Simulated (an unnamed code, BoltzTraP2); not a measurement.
# Carriers in GaP, part 3 of 3

Aim: where do the bands of GaP have their extrema, how heavy are electrons and holes, and what Seebeck coefficient follows?

unnamed code; DFT LDA, scalar-relativistic, plane waves, PAW.

So far. Step 8 (Curvature at the band edges): The refined gap is 1.382 eV, 49 meV under the value on the ground-state mesh, which misses an extremum. The valence top is threefold here, which spin–orbit coupling would split. Step 9 (Transport from the interpolated bands): The thermal density-of-states mass of electrons, 1.3 mₑ, agrees with 1.3 mₑ from the curvature and the valley count.

## (10) BoltzTraP2

BoltzTraP2 reads the same dense bands, as an independent check.

This step: DFT LDA, scalar-relativistic, plane waves, PAW; rigid bands, constant relaxation time (BoltzTraP2 26.3.1).

Started as:

```
btp2 -vv -n 2 interpolate -m 3 -e -0.1 -E 0.1 boltztrap.boltztrap
btp2 -vv -n 2 integrate interpolation.bt2 300:801:250
```

Numbers of over 12 decimals in the logs are rounded to 6 here.

Output:

```text
[... loader messages cut ...]
INFO    │ successfully loaded a VASP calculation
INFO    │ Fermi energy: 0.292393
INFO    │ Number of independent second-order linear response tensors: 1
INFO    │ Nvalence (before BANDANA) = 18.0
INFO    │ BANDANA output
INFO    │ 6 0.00938594 0.266861 True
INFO    │ 7 0.109964 0.266861 True
INFO    │ 8 0.133765 0.266861 True
INFO    │ 9 0.317927 0.430487 True
INFO    │ 10 0.327345 0.492471 True
INFO    │ Nvalence (after BANDANA chops off low and high lying bands) = 6.0
INFO    │ there are 328 irreducible k points in the input
INFO    │ 984 irreducible k points have been requested
INFO    │ 48 unique rotations
INFO    │ 47232 total k points in the sphere
INFO    │ 1189 irreducible k points have been generated
INFO    │ the interpolation took 0.901 s
INFO    │ about to save the results to <dir>
INFO    │ saving the results took 0.102 s
INFO    │ successfully loaded a BT2 calculation
INFO    │ Fermi energy: 0.292393
INFO    │ sucessfully loaded interpolation.bt2
INFO    │ rebuilding the bands took 0.717 s
INFO    │ computing the DOS took 0.537 s
INFO    │ smoothing the DOS took 0.00104 s
INFO    │ Temperatures: [300. 550. 800.]
INFO    │ Fermi level from DFT: 0.292393
INFO    │ Refined Fermi level: 0.292213
INFO    │ Intrinsic chemical potential for each T: [0.29221341 0.29221341 0.29221341]
INFO    │ Chemical potentials: [0.03295808 0.03343291 0.03390774 0.03438256 0.03485739 0.03533222
INFO    │  ...
INFO    │ computing the FD moments took 0.594 s
INFO    │ trace output file: interpolation.trace
INFO    │ conductivity/seebeck output file: interpolation.condtens
INFO    │ Hall coefficient output file: interpolation.halltens
INFO    │ JSON output file: interpolation.btj
```

It took 8.5 s on 2 threads of Arm Neoverse N1, shared host; peak memory 0.42 GiB; 9.3 s of CPU time.

Resolved: 1.6 or more steps of the interpolation mesh to the thermal or Fermi wavevector, and some 400 points in the thermal shell; interpolated between the rows of .condtens and .halltens to the stated doping; x, y and z agree. Transport, by row:

| T (K) | doping (cm^-3, + holes) | mu - E_VBM (eV) | S x (uV/K) | sigma/tau x (1/(Ω m s)) | kappa_e/tau x (W/(m K s)) | R_H xyz, B along z (cm³/C) | resolved by the mesh |
| --- | --- | --- | --- | --- | --- | --- | --- |
| 300 | -1.00e21 | 1.63 | -52.7 | 6.81e19 | 5.04e14 | -0.0038 | no |
| 300 | -3.00e20 | 1.496 | -85.6 | 2.16e19 | 1.43e14 | -0.0154 | no |
| 300 | -1.00e20 | 1.429 | -147.2 | 7.61e18 | 4.72e13 | -0.0522 | no |
| 300 | -3.00e19 | 1.382 | -233.5 | 2.40e18 | 1.39e13 | -0.179 | no |
| 300 | -1.00e19 | 1.349 | -323.8 | 8.08e17 | 4.50e12 | -0.545 | no |
| 300 | -1.00e18 | 1.287 | -520.9 | 8.08e16 | 4.40e11 | -5.52 | no |
| 300 | 1.00e18 | 0.0919 | 551.1 | 7.32e16 | 3.48e11 | 5.62 | no |
| 300 | 1.00e19 | 0.0302 | 352.9 | 7.46e17 | 3.48e12 | 0.559 | no |
| 300 | 3.00e19 | -0.0026 | 257.8 | 2.31e18 | 1.05e13 | 0.185 | no |
| 300 | 1.00e20 | -0.0472 | 149.4 | 7.96e18 | 3.93e13 | 0.0555 | no |
| 300 | 3.00e20 | -0.1139 | 85.2 | 2.03e19 | 1.56e14 | 0.0182 | no |
| 300 | 1.00e21 | -0.2554 | 35.1 | 6.45e19 | 4.82e14 | 0.00512 | no |
| 550 | -1.00e21 | 1.619 | -96.4 | 6.89e19 | 9.34e14 | -0.0039 | no |
| 550 | -3.00e20 | 1.479 | -147.8 | 2.12e19 | 2.68e14 | -0.0148 | no |
| 550 | -1.00e20 | 1.398 | -222.9 | 7.30e18 | 8.55e13 | -0.048 | yes |
| 550 | -3.00e19 | 1.33 | -318.7 | 2.23e18 | 2.52e13 | -0.165 | yes |
| 550 | -1.00e19 | 1.275 | -411 | 7.49e17 | 8.35e12 | -0.499 | yes |
| 550 | -1.00e18 | 1.164 | -608.3 | 7.51e16 | 8.29e11 | -5.02 | yes |
| 550 | 1.00e18 | 0.2161 | 612.3 | 7.37e16 | 6.89e11 | 5.47 | yes |
| 550 | 1.00e19 | 0.1056 | 414.1 | 7.37e17 | 6.96e12 | 0.546 | yes |
| 550 | 3.00e19 | 0.0504 | 320 | 2.21e18 | 2.12e13 | 0.182 | yes |
| 550 | 1.00e20 | -0.0174 | 219.2 | 7.30e18 | 7.43e13 | 0.0542 | yes |
| 550 | 3.00e20 | -0.0993 | 139.7 | 2.10e19 | 2.35e14 | 0.0174 | no |
| 550 | 1.00e21 | -0.2492 | 71.3 | 6.52e19 | 8.14e14 | 0.00487 | no |
| 800 | -1.00e21 | 1.602 | -132.5 | 7.00e19 | 1.33e15 | -0.00396 | yes |
| 800 | -3.00e20 | 1.452 | -200.9 | 2.11e19 | 3.97e14 | -0.0143 | yes |
| 800 | -1.00e20 | 1.353 | -281.9 | 7.15e18 | 1.30e14 | -0.0449 | yes |
| 800 | -3.00e19 | 1.261 | -380.4 | 2.16e18 | 3.86e13 | -0.153 | yes |
| 800 | -1.00e19 | 1.183 | -473.6 | 7.23e17 | 1.28e13 | -0.462 | yes |
| 800 | -1.00e18 | 1.023 | -671.1 | 7.24e16 | 1.29e12 | -4.63 | yes |
| 800 | 1.00e18 | 0.3559 | 658.5 | 7.11e16 | 1.01e12 | 5.31 | yes |
| 800 | 1.00e19 | 0.196 | 460.6 | 7.10e17 | 1.00e13 | 0.53 | yes |
| 800 | 3.00e19 | 0.1176 | 366.6 | 2.13e18 | 3.03e13 | 0.176 | yes |
| 800 | 1.00e20 | 0.0257 | 265.6 | 7.03e18 | 1.03e14 | 0.0525 | yes |
| 800 | 3.00e20 | -0.0749 | 179.6 | 2.06e19 | 3.17e14 | 0.0171 | no |
| 800 | 1.00e21 | -0.2379 | 100.9 | 6.44e19 | 1.10e15 | 0.00482 | yes |

## (11) Summary of results

```json
{
 "gap": "1.382 eV, indirect",
 "valence-band maximum": "Γ",
 "conduction-band minimum": "Γ–X at 0.86",
 "electron masses (mₑ)": "0.221, 0.221, 1.11",
 "electron valleys": "6",
 "hole masses along [100], from the top branch down (mₑ)": "0.357, 0.357, 0.111",
 "hole masses along [111], from the top branch down (mₑ)": "0.847, 0.847, 0.0815",
 "Seebeck coefficient at 300 K, n-type 1e19 cm⁻³ (x, y, z)": "-326, -326, -326 µV/K",
 "Seebeck coefficient at 300 K, p-type 1e19 cm⁻³ (x, y, z)": "348, 348, 348 µV/K"
}
```

In words: GaP has an indirect gap of 1.38 eV at this level, from Γ to Γ–X at 0.86, with conductivity masses of 0.30 mₑ (from the curvature) for electrons and 0.38 mₑ (thermal average) for holes. The conduction valley is strongly anisotropic: its heaviest mass is 5.0 times its lightest. A second conduction valley lies only 0.219 eV higher and fills at high doping or temperature. The valence top is 3-fold degenerate, so holes have several branches whose masses depend on direction. Spin–orbit coupling, left out here, would split a branch off, which lowers the hole density of states and the p-type Seebeck coefficient. At 1e20 cm⁻³ and 300 K the power factor over τ is about equal for electrons and holes. Between 1e17 and 1e18 cm⁻³ the Seebeck coefficient of holes falls by 198 µV/K, the (k/e) ln 10 = 198 µV/K a decade of a non-degenerate gas. The Lorenz number goes from 1.78 there (1.86 for one parabolic band at constant τ) to 2.36 at 1e21 cm⁻³, near the degenerate limit of 2.44, in 1e-8 V²/K². The order of the valleys is fragile: by their volume potentials in LDA the L valley drops below the Γ–X at 0.86 valley at a volume change of about +4.5 %. Semilocal functionals usually give gaps that are too small, and light masses that are too light along with them. Spin–orbit coupling is left out, which can shift and split bands of the heavier elements.

[Launcher and loader lines and one remark on files are left out of these logs.]

[Logs are printed without paths, hosts, clocks, repeated set-up lines and the standing remarks that a program may print on its own settings, such as how far it seeks lower states.]

[Hosts, paths, dates, database ids (printed as entryN), source tags and the programs' standing remarks are cut or masked in the printed files.]
